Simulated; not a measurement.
**VAu4: which magnetic order is lowest**

Does VAu4 prefer parallel or opposed moments?

Calculated with an electronic-structure code; PBE; plane-wave spin-polarised DFT, collinear, default PAW files, self-consistent single point.

In doubt: couplings from runs with rigid moments are approximate, which bears on exchange couplings and what follows from them.

### Step 1. The structure

The structure is tetragonal, space group I4/m (No. 87). The conventional cell has a = 6.491 Å, b = 6.491 Å, c = 4.030 Å, α = 90.00°, β = 90.00°, γ = 90.00°. Nearest to V lie 12 Au at 2.86 to 2.90 Å. Nearest to Au lie 9 Au at 2.83 to 2.98 Å and 3 V at 2.86 to 2.90 Å. Farther neighbours are not listed.

Coordinates:

```cif
data_structure
_symmetry_space_group_name_H-M 'P 1'
_symmetry_Int_Tables_number 1
_cell_length_a 5.0127
_cell_length_b 5.0127
_cell_length_c 5.0127
_cell_angle_alpha 99.299
_cell_angle_beta 99.299
_cell_angle_gamma 132.595
_cell_volume 84.90
loop_
_atom_site_label
_atom_site_type_symbol
_atom_site_fract_x
_atom_site_fract_y
_atom_site_fract_z
_atom_site_occupancy
V1 V 0.00000 0.00000 0.00000 1
Au2 Au 0.60342 0.20474 0.80816 1
Au3 Au 0.39658 0.79526 0.19184 1
Au4 Au 0.20474 0.39658 0.60133 1
Au5 Au 0.79526 0.60342 0.39867 1
```

### Step 2. Order 1, typed as ferro +

The first start has every moment pointing the same way.

File input.yaml:

```yaml
crystal:
  lattice:
    - [-3.2455251747, 3.2455251747, 2.01502802]
    - [3.2455251747, -3.2455251747, 2.01502802]
    - [3.2455251747, 3.2455251747, -2.01502802]
  atoms:
    - { symbol: V, position: [0.0, 0.0, 0.0], spin: 1.5 }
    - { symbol: Au, position: [0.60341642, 0.20474355, 0.80815997] }
    - { symbol: Au, position: [0.39658358, 0.79525645, 0.19184003] }
    - { symbol: Au, position: [0.20474355, 0.39658358, 0.60132713] }
    - { symbol: Au, position: [0.79525645, 0.60341642, 0.39867287] }
magnetization:
  spin_polarized: true
kpoints:
  mp_grid: { grid: [12, 12, 12] }
hamiltonian:
  xc: pbe
scf:
  occupations: { method: fermi_dirac, width: 0.05 }
checkpoint:
  write: ground.run
  compress: false
  write_wavefunctions: false
  write_every: 100000
```

Launch:

```console
$ dft run input.yaml --threads 4 --pin off --max-ram 8192MiB --backend cpu --events-out ev --progress --plain --runs-dir out
```

Numbers of over 12 decimals in the logs are rounded to 6 here.

Output:

```text
Engine: dft, aarch64-unknown-linux-gnu
Pseudopotentials: kind: paw
Pseudopotential: V, paw, valence charge 13, recommended cutoff 420 eV (normal), V.paw
Pseudopotential: Au, paw, valence charge 19, recommended cutoff 420 eV (normal), Au.paw
Functional definition: PBE
  parameter kappa = 0.804
  parameter beta = 0.066725
  exchange = pbe_x(kappa = kappa, mu = beta*pi^2/3)
  correlation = pbe_c(beta = beta)
Crystal: 5 atoms, lattice volume = 84.901 Å³
Basis set: ecut = 420 eV, 1671 PW (Γ)
Bands: 55, of which v1, the nominal top of the filled ones, is band 45 counted from 1 (44 counted from 0)
Symmetry: 8 space group operations
Space group: I4/m (ITA 87), of the structure as read, at distance tolerance 4.4e-5 Å
Magnetic group: BNS 87.75 (UNI 735), of the structure as read, at distance tolerance 4.4e-5 Å
k-points: 242 of 1728
Non-local potential: V, projectors of the file, l = 0: 3, l = 1: 2, l = 2: 3, l = 3: 1
Non-local potential: Au, projectors of the file, l = 0: 3, l = 1: 2, l = 2: 2, l = 3: 1
PAW form: soft (Blöchl's): semilocal exchange-correlation on the pseudo side does not see the compensation charge
PAW one-centre angular grid: V, 590 points (default); XC on 64 Gauss nodes
PAW one-centre angular grid: Au, 590 points (default); XC on 64 Gauss nodes
Initial density: superposition of atomic densities (chi_scale 0.1, normalization cell, long waves kept (reshape's long-wave potential 0.00 eV rms))
Starting moments: Σ|m| = 1.5 μB on 1 of 5 sites
Initial wavefunctions: pseudopotential atomic-orbital guess
Functional: x = pbe(κ = 0.804, μ = 0.219515), c = pbe(β = 0.066725)
SCF iter   1: F=—  HF=-55514.575808 eV  |F-HF|=—  |Δ(HF+E_count)|=         —  Δρ=1.17e-1 (↑1.17e-1 ↓6.93e-2)  dr2=4.45e1  dr2_m=1.43e0  M=2.522 μB ∫|m|=2.797 μB  β_m=0.30  ethr=3.10e-3  ⟨swp⟩=4.9  Hψ=81157  notcnv=0  defer=186
Mixer restart at iter 1: flushing history
preconditioner: auto → Kerker (q_TF=auto, 2.750 Å⁻¹)  [metal: Δε(μ)=0.006 eV  Ē_g=7.680 eV  σ=0.050 eV  W_gap=0.03  n_scr=36 (ndim 8)  ℏωp=28.2 eV  f_vac=0.000  D(μ)=6.20/eV (n_scr^D=62)]
spin=Collinear: Kerker preconditioning applied to the charge; magnetization (m = ρ↑ − ρ↓) channel mixes plain (no charge-response kernel on spin).
SCF iter   2: F=—  HF=-55512.249719 eV  |F-HF|=—  |Δ(HF+E_count)|=    2.33e0  Δρ=5.52e-2 (↑5.52e-2 ↓3.98e-2)  dr2=1.48e1  dr2_m=2.33e-1  M=2.276 μB ∫|m|=2.519 μB  β_m=0.45  ethr=3.10e-3  ⟨swp⟩=2.8  Hψ=49169  notcnv=0  defer=1442
SCF iter   3: F=—  HF=-55509.819437 eV  |F-HF|=—  |Δ(HF+E_count)|=    2.43e0  Δρ=1.41e-2 (↑1.41e-2 ↓1.20e-2)  dr2=1.30e0  dr2_m=7.13e-3  M=2.214 μB ∫|m|=2.450 μB  β_m=0.60  ethr=3.10e-3  ⟨swp⟩=3.0  Hψ=45016  notcnv=0  defer=1432
SCF iter   4: F=—  HF=-55509.593131 eV  |F-HF|=—  |Δ(HF+E_count)|=   2.26e-1  Δρ=1.91e-2 (↑1.91e-2 ↓5.64e-3)  dr2=2.99e-1  dr2_m=7.36e-2  M=1.942 μB ∫|m|=2.200 μB  β_m=0.61  ethr=1.46e-3  ⟨swp⟩=2.2  Hψ=35693  notcnv=0  defer=1348
SCF iter   5: F=—  HF=-55509.747000 eV  |F-HF|=—  |Δ(HF+E_count)|=   1.54e-1  Δρ=1.21e-2 (↑1.21e-2 ↓2.52e-3)  dr2=1.53e-1  dr2_m=3.03e-2  M=1.878 μB ∫|m|=2.132 μB  β_m=0.80  ethr=3.36e-4  ⟨swp⟩=2.1  Hψ=45919  notcnv=0  defer=1327
SCF iter   6: F=—  HF=-55509.761617 eV  |F-HF|=—  |Δ(HF+E_count)|=   1.46e-2  Δρ=3.37e-3 (↑3.37e-3 ↓1.07e-3)  dr2=1.16e-2  dr2_m=2.32e-3  M=1.922 μB ∫|m|=2.174 μB  β_m=0.90  ethr=1.72e-4  ⟨swp⟩=2.6  Hψ=50985  notcnv=0  defer=1331
SCF iter   7: F=—  HF=-55509.763815 eV  |F-HF|=—  |Δ(HF+E_count)|=   2.20e-3  Δρ=1.49e-3 (↑1.49e-3 ↓3.17e-4)  dr2=2.91e-3  dr2_m=4.80e-4  M=1.920 μB ∫|m|=2.173 μB  β_m=0.95  ethr=1.31e-5  ⟨swp⟩=2.1  Hψ=47394  notcnv=0  defer=1316
SCF iter   8: F=—  HF=-55509.763692 eV  |F-HF|=—  |Δ(HF+E_count)|=   1.23e-4  Δρ=1.66e-4 (↑1.66e-4 ↓1.16e-4)  dr2=9.57e-5  dr2_m=2.14e-6  M=1.910 μB ∫|m|=2.163 μB  β_m=0.98  ethr=3.27e-6  ⟨swp⟩=1.9  Hψ=27643  notcnv=0  defer=1319
SCF iter   9: F=—  HF=-55509.763682 eV  |F-HF|=—  |Δ(HF+E_count)|=   1.05e-5  Δρ=4.26e-5 (↑4.26e-5 ↓1.74e-5)  dr2=1.48e-6  dr2_m=3.33e-7  M=1.909 μB ∫|m|=2.160 μB  β_m=0.99  ethr=1.07e-7  ⟨swp⟩=2.4  Hψ=38659  notcnv=0  defer=1319
SCF iter  10: F=—  HF=-55509.763682 eV  |F-HF|=—  |Δ(HF+E_count)|=   4.42e-7  Δρ=4.94e-5 (↑4.94e-5 ↓9.37e-6)  dr2=2.09e-6  dr2_m=6.12e-7  M=1.909 μB ∫|m|=2.160 μB  β_m=0.99  ethr=1.67e-9  ⟨swp⟩=2.0  Hψ=46624  notcnv=0  defer=1319
SCF iter  11: F=—  HF=-55509.763682 eV  |F-HF|=—  |Δ(HF+E_count)|=   1.48e-8  Δρ=3.80e-6 (↑3.80e-6 ↓1.72e-6)  dr2=2.53e-8  dr2_m=1.41e-9  M=1.908 μB ∫|m|=2.160 μB  β_m=0.99  ethr=1.67e-9  ⟨swp⟩=2.0  Hψ=46553  notcnv=0  defer=1319
SCF iter  12: F=-55509.763682 eV  HF=-55509.763682 eV  |F-HF|=9.07e-9  |Δ(HF+E_count)|=   1.85e-9  Δρ=2.61e-6 (↑2.61e-6 ↓5.46e-7)  dr2=9.56e-9  dr2_m=1.09e-9  M=1.909 μB ∫|m|=2.160 μB  ethr=2.84e-11  ⟨swp⟩=1.0  Hψ=75006  notcnv=0
SCF 1 converged in 12 iterations: F = -55509.763682 eV  dr2 = 9.56e-9
  greatest PAW one-centre occupation: 1.000 electrons in one spin orbital (limit 2), on the Au atom at site 4 (counted from 0), in its partial waves of l = 0
SCF converged after 12 iterations
Magnetization: 1.9085 μB (45.4543 up, 43.5457 down)
Absolute magnetization: 2.1720 μB (∫|ρ↑−ρ↓|, with the PAW one-centre terms)
Spin contamination: 0.1149 ħ² per cell (⟨S²⟩ above its minimum at these occupations)
Per-site moments (μB) at R_I (Å): [(1.824523, 1.180069), (-0.00370407, 1.168678), (-0.00370407, 1.168678), (-0.00370407, 1.168678), (-0.00370407, 1.168678)]
Free energy (F): -55509.763682 eV
Harris-Foulkes:  -55509.763682 eV  (|F-HF|=9.07e-9)
Internal energy: -55509.729036 eV  (E = F + TS)
E sigma→0 (E₀):  -55509.746359 eV
Entropy (-TS):   -0.034646 eV (-6.929 meV/atom)
Fermi energy:    19.419577 eV
--- Per-component energies (eV) ---
  E_band       = -1059.239968
  E_kinetic    = 2750.285285
  E_local      = -8038.754174  (includes V_loc(G=0)·N_el)
  E_nonlocal   = 249.483591
  E_hartree    = 3444.040568
  E_xc         = -1042.443695
  E_vxc        = -1266.269971  (∫ρ·V_xc dr)
  E_paw        = -39938.280628  (= ΣΔE_a)
  E_vpaw       = -1642.072000  (= ΣTr[D̂ρ^β])
  E_aug_tail   = 0.006165  (compensation charges beyond the density's cutoff)
  E_ewald      = -12934.066148
  E_smearing   = -0.034646  (= −TS)
  E_closure    = 0.000000  (closes the sum)
  Σ components = -55509.763682   (vs F -55509.763682, Δ=0.00e0)
```

The job ended after 32 s (4 threads of Arm Neoverse V2, shared host; peak memory 1.5 GiB; 2 min of CPU time).

Site moment by atom:

```tsv
atom	site moment (μB)
V1	1.82
Au2	0.00
Au3	0.00
Au4	0.00
Au5	0.00
```

The run ends ferromagnetic, with moments up to 1.82 μB.

### Step 3. Run 2 (antiferro q=(0,0,1/2) +−)

Wavevectors q are in fractions of the reciprocal vectors of the first cell as typed.

Opposed moments come next; the k mesh has the same density, so that energies compare.

This order needs a doubled cell of 10 atoms.

File input.yaml:

```yaml
crystal:
  lattice:
    - [-3.2455251747, 3.2455251747, 2.01502802]
    - [3.2455251747, -3.2455251747, 2.01502802]
    - [6.4910503494, 6.4910503494, -4.03005604]
  atoms:
    - { symbol: V, position: [0.0, 0.0, 0.0], spin: 1.5 }
    - { symbol: V, position: [0.0, 0.0, 0.5], spin: -1.5 }
    - { symbol: Au, position: [0.60341642, 0.20474355, 0.404079985] }
    - { symbol: Au, position: [0.60341642, 0.20474355, 0.904079985] }
    - { symbol: Au, position: [0.39658358, 0.79525645, 0.095920015] }
    - { symbol: Au, position: [0.39658358, 0.79525645, 0.595920015] }
    - { symbol: Au, position: [0.20474355, 0.39658358, 0.300663565] }
    - { symbol: Au, position: [0.20474355, 0.39658358, 0.800663565] }
    - { symbol: Au, position: [0.79525645, 0.60341642, 0.199336435] }
    - { symbol: Au, position: [0.79525645, 0.60341642, 0.699336435] }
magnetization:
  spin_polarized: true
kpoints:
  mp_grid: { grid: [12, 12, 6] }
hamiltonian:
  xc: pbe
scf:
  occupations: { method: fermi_dirac, width: 0.05 }
checkpoint:
  write: ground.run
  compress: false
  write_wavefunctions: false
  write_every: 100000
```

Output:

```text
[...]
Crystal: 10 atoms, lattice volume = 169.801 Å³
Basis set: ecut = 420 eV, 3339 PW (Γ)
Bands: 109, of which v1, the nominal top of the filled ones, is band 89 counted from 1 (88 counted from 0)
Symmetry: 4 space group operations
[...]
k-points: 242 of 864
[...]
Starting moments: Σ|m| = 3 μB on 2 of 10 sites
Starting magnetic order: antiferromagnet; a translation exchanges its spin sublattices: spin-degenerate at every k-point
[...]
SCF iter   1: F=—  HF=-111029.450468 eV  |F-HF|=—  |Δ(HF+E_count)|=         —  Δρ=1.01e-1 (↑1.01e-1 ↓1.01e-1)  dr2=8.96e1  dr2_m=4.21e0  M=0.000 μB ∫|m|=6.359 μB  β_m=0.30  ethr=3.10e-3  ⟨swp⟩=4.1  Hψ=77455  notcnv=0  defer=510
[...]
SCF iter  13: F=-111019.626551 eV  HF=-111019.626551 eV  |F-HF|=1.65e-8  |Δ(HF+E_count)|=   2.02e-8  Δρ=1.99e-6 (↑1.99e-6 ↓1.99e-6)  dr2=2.00e-8  dr2_m=1.84e-9  M=0.000 μB ∫|m|=5.014 μB  ethr=4.25e-11  ⟨swp⟩=1.0  Hψ=73431  notcnv=0
SCF 1 converged in 13 iterations: F = -111019.626551 eV  dr2 = 2.00e-8
[...]
SCF converged after 13 iterations
Magnetization: 0.0000 μB (89.0000 up, 89.0000 down)
Absolute magnetization: 5.0419 μB (∫|ρ↑−ρ↓|, with the PAW one-centre terms)
[...]
Per-site moments (μB) at R_I (Å): [(2.086612, 1.180069), (-2.086612, 1.180069), (-0.020601, 1.168678), (0.020601, 1.168678), (0.020601, 1.168678), (-0.020601, 1.168678), (-0.000583492, 1.168678), (0.000583492, 1.168678), (0.000583492, 1.168678), (-0.000583492, 1.168678)]
Free energy (F): -111019.626551 eV
[...]
Internal energy: -111019.552059 eV  (E = F + TS)
E sigma→0 (E₀):  -111019.589305 eV
Entropy (-TS):   -0.074492 eV (-7.449 meV/atom)
Fermi energy:    19.462903 eV
[...]
```

Run time: 1.7 min. Hardware: 4 threads; peak memory 4.4 GiB; 6.9 min of CPU time.

Site moment by atom:

```tsv
atom	site moment (μB)
V1	2.09
V2	-2.09
Au3	-0.02
Au4	0.02
Au5	0.02
Au6	-0.02
Au7	0.00
Au8	0.00
Au9	0.00
Au10	0.00
```

The run ends antiferromagnetic, with moments up to 2.09 μB, 9.92 meV an atom below the first run in free energy.

### Step 4. Order 3, typed as antiferro q=(0,1/2,0) +−

The density is converged from the given moments; the state reached depends on that start.

The cell is doubled to 10 atoms to hold this order.

This run holds the same structure in another cell (b 5.013 → 10.025 Å, c 10.025 → 5.013 Å).

File input.yaml:

```yaml
crystal:
  lattice:
    - [-3.2455251747, 3.2455251747, 2.01502802]
    - [6.4910503494, -6.4910503494, 4.03005604]
    - [3.2455251747, 3.2455251747, -2.01502802]
  atoms:
    - { symbol: V, position: [0.0, 0.0, 0.0], spin: 1.5 }
    - { symbol: V, position: [0.0, 0.5, 0.0], spin: -1.5 }
    - { symbol: Au, position: [0.60341642, 0.102371775, 0.80815997] }
    - { symbol: Au, position: [0.60341642, 0.602371775, 0.80815997] }
    - { symbol: Au, position: [0.39658358, 0.397628225, 0.19184003] }
    - { symbol: Au, position: [0.39658358, 0.897628225, 0.19184003] }
    - { symbol: Au, position: [0.20474355, 0.19829179, 0.60132713] }
    - { symbol: Au, position: [0.20474355, 0.69829179, 0.60132713] }
    - { symbol: Au, position: [0.79525645, 0.30170821, 0.39867287] }
    - { symbol: Au, position: [0.79525645, 0.80170821, 0.39867287] }
magnetization:
  spin_polarized: true
kpoints:
  mp_grid: { grid: [12, 6, 12] }
hamiltonian:
  xc: pbe
scf:
  occupations: { method: fermi_dirac, width: 0.05 }
checkpoint:
  write: ground.run
  compress: false
  write_wavefunctions: false
  write_every: 100000
```

Output:

```text
[...]
Crystal: 10 atoms, lattice volume = 169.801 Å³
Basis set: ecut = 420 eV, 3331 PW (Γ)
Bands: 109, of which v1, the nominal top of the filled ones, is band 89 counted from 1 (88 counted from 0)
Symmetry: 2 space group operations
[...]
k-points: 436 of 864
[...]
Starting moments: Σ|m| = 3 μB on 2 of 10 sites
[...]
Free energy (F): -111019.586545 eV
[...]
Internal energy: -111019.507227 eV  (E = F + TS)
E sigma→0 (E₀):  -111019.546886 eV
Entropy (-TS):   -0.079319 eV (-7.932 meV/atom)
Fermi energy:    19.481028 eV
[...]
[key lines of the parts left out:]
SCF converged after 14 iterations
Magnetization: 0.0000 μB (89.0000 up, 89.0000 down)
```

Elapsed: 3.8 min, on 4 threads; peak memory 6.1 GiB.

Site moment by atom:

```tsv
atom	site moment (μB)
V1	2.10
V2	-2.10
Au3	0.01
Au4	-0.01
Au5	-0.01
Au6	0.01
Au7	-0.01
Au8	0.01
Au9	0.01
Au10	-0.01
```

The run ends antiferromagnetic, with moments up to 2.10 μB, 5.92 meV an atom below the first run in free energy.

### Step 5. Order 4, typed as antiferro q=(1/2,1/2,1/2) +−

The density is converged from the given moments; the state reached depends on that start.

The cell is doubled to 10 atoms to hold this order.

This run holds the same structure in another cell (a 5.013 → 10.025 Å, b 10.025 → 4.030 Å, c 5.013 → 6.491 Å, α 99.3 → 90.0°, β 99.3 → 49.6°, γ 132.6 → 66.3°).

input.yaml, the sections that differ from step 4:

```yaml
crystal:
  lattice:
    - [-6.4910503494, 6.4910503494, 4.03005604]
    - [0.0, 0.0, 4.03005604]
    - [0.0, 6.4910503494, 0.0]
  atoms:
    - { symbol: V, position: [0.0, 0.0, 0.0], spin: 1.5 }
    - { symbol: V, position: [0.5, 0.0, 0.0], spin: -1.5 }
    - { symbol: Au, position: [0.79525645, 0.20474355, 0.80815997] }
    - { symbol: Au, position: [0.29525645, 0.20474355, 0.80815997] }
    - { symbol: Au, position: [0.70474355, 0.79525645, 0.19184003] }
    - { symbol: Au, position: [0.20474355, 0.79525645, 0.19184003] }
    - { symbol: Au, position: [0.60341642, 0.39658358, 0.60132713] }
    - { symbol: Au, position: [0.10341642, 0.39658358, 0.60132713] }
    - { symbol: Au, position: [0.89658358, 0.60341642, 0.39867287] }
    - { symbol: Au, position: [0.39658358, 0.60341642, 0.39867287] }
kpoints:
  mp_grid: { grid: [6, 12, 12] }
# magnetization, hamiltonian, scf, checkpoint: as in step 4
```

Output:

```text
[...]
Crystal: 10 atoms, lattice volume = 169.801 Å³
Basis set: ecut = 420 eV, 3313 PW (Γ)
Bands: 109, of which v1, the nominal top of the filled ones, is band 89 counted from 1 (88 counted from 0)
[... 1 set-up line as in the run before ...]
[...]
k-points: 134 of 864
[...]
Starting moments: Σ|m| = 3 μB on 2 of 10 sites
[...]
Per-site moments (μB) at R_I (Å): [(2.153155, 1.180069), (-2.153155, 1.180069), (-0.020569, 1.168678), (0.020569, 1.168678), (0.020569, 1.168678), (-0.020569, 1.168678), (-0.020569, 1.168678), (0.020569, 1.168678), (0.020569, 1.168678), (-0.020569, 1.168678)]
Free energy (F): -111019.692382 eV
[...]
Internal energy: -111019.619497 eV  (E = F + TS)
E sigma→0 (E₀):  -111019.655939 eV
Entropy (-TS):   -0.072886 eV (-7.289 meV/atom)
Fermi energy:    19.467566 eV
[...]
[key lines of the parts left out:]
SCF converged after 13 iterations
Magnetization: 0.0000 μB (89.0000 up, 89.0000 down)
```

Wall time 70 s (4 threads); peak memory 2.8 GiB.

The run ends antiferromagnetic, with moments up to 2.15 μB, 16.5 meV an atom below the first run in free energy.

### Step 6. Energies of the orders

Lowest of the starts tried; no proof of the ground state. Ranking, by row:

```tsv
typed order	final state	order kept	energy over the lowest (meV an atom)	energy (meV a magnetic atom)	largest moment (μB)	net moment (μB a cell)	atoms
antiferro q=(1/2,1/2,1/2) +-	antiferromagnetic	yes	0	0	2.153	0	10
antiferro q=(0,0,1/2) +-	antiferromagnetic	yes	6.583	32.92	2.087	0	10
antiferro q=(0,1/2,0) +-	antiferromagnetic	yes	10.58	52.92	2.101	0	10
ferro +	ferromagnetic	yes	16.5	82.51	1.825	1.909	5
```

### Step 7. Check by the couplings

Couplings from a run on the lowest state (rigid moments), the nearest shells, then any above a tenth of the largest J:

```tsv
pair	distance (Å)	mean J (meV)	range within the shell (meV)
V–V	4.03	4.82	0
V–V	5.01	-2.85	0
V–V	6.49	0.821	0
V–V	7.59	-0.784	0
V–V	7.64	-0.353	0
V–V	8.06	-1.92	0
V–V	9.18	-0.263	0
V–V	10.03	0.335	0
```

With E = −Σ J e·e over ordered pairs, summed pair by pair out to 11.07 Å, the orders cost (meV a magnetic atom):

```tsv
typed order	self-consistent	from the couplings
antiferro q=(1/2,1/2,1/2) +-	0.0	0.0
antiferro q=(0,0,1/2) +-	32.9	26.7
antiferro q=(0,1/2,0) +-	52.9	47.0
ferro +	82.5	65.9
```

### Step 8. What came out

```json
{
  "lowest state found": "antiferromagnetic (typed antiferro q=(1/2,1/2,1/2) +−)",
  "largest site moment in that state": "2.15 μB",
  "net moment a cell in that state": "0 μB",
  "next state": "antiferromagnetic, 32.9 meV a magnetic atom higher"
}
```

What this shows: Of the runs that finished, the antiferromagnetic state from the start «antiferro q=(1/2,1/2,1/2) +−» lies lowest, with moments up to 2.15 μB, 33 meV a magnetic atom below the next, another antiferromagnetic state. The couplings rank the orders as the self-consistent runs do; the largest miss is 16.6 meV, on an order at 82.5 meV.

Caveats: Only free energies at a smearing of 0.05 eV are compared; with states at the Fermi level the differences shift at zero width. Only 4 distinct collinear end states were compared; further patterns, canted and longer-period orders are not in the ranking. The cell is a computed entry of a database, at its computed volume; whether it is the phase that this substance takes at low temperature was not checked, so the results belong to this structure alone.

[Logs and program files are shortened in this print: banners, set-up blocks, solver, clock and traceback lines can be left out without a mark of their own.]

[Logs are printed without paths, hosts, clocks, repeated set-up lines and the standing remarks that a program may print on its own settings, such as how far it seeks lower states.]

[Hosts, paths, dates, database ids (printed as entryN), source tags and the programs' standing remarks are cut or masked in the printed files.]

[Where a cell is said to come from a database of computed structures, the database is the Materials Project.]
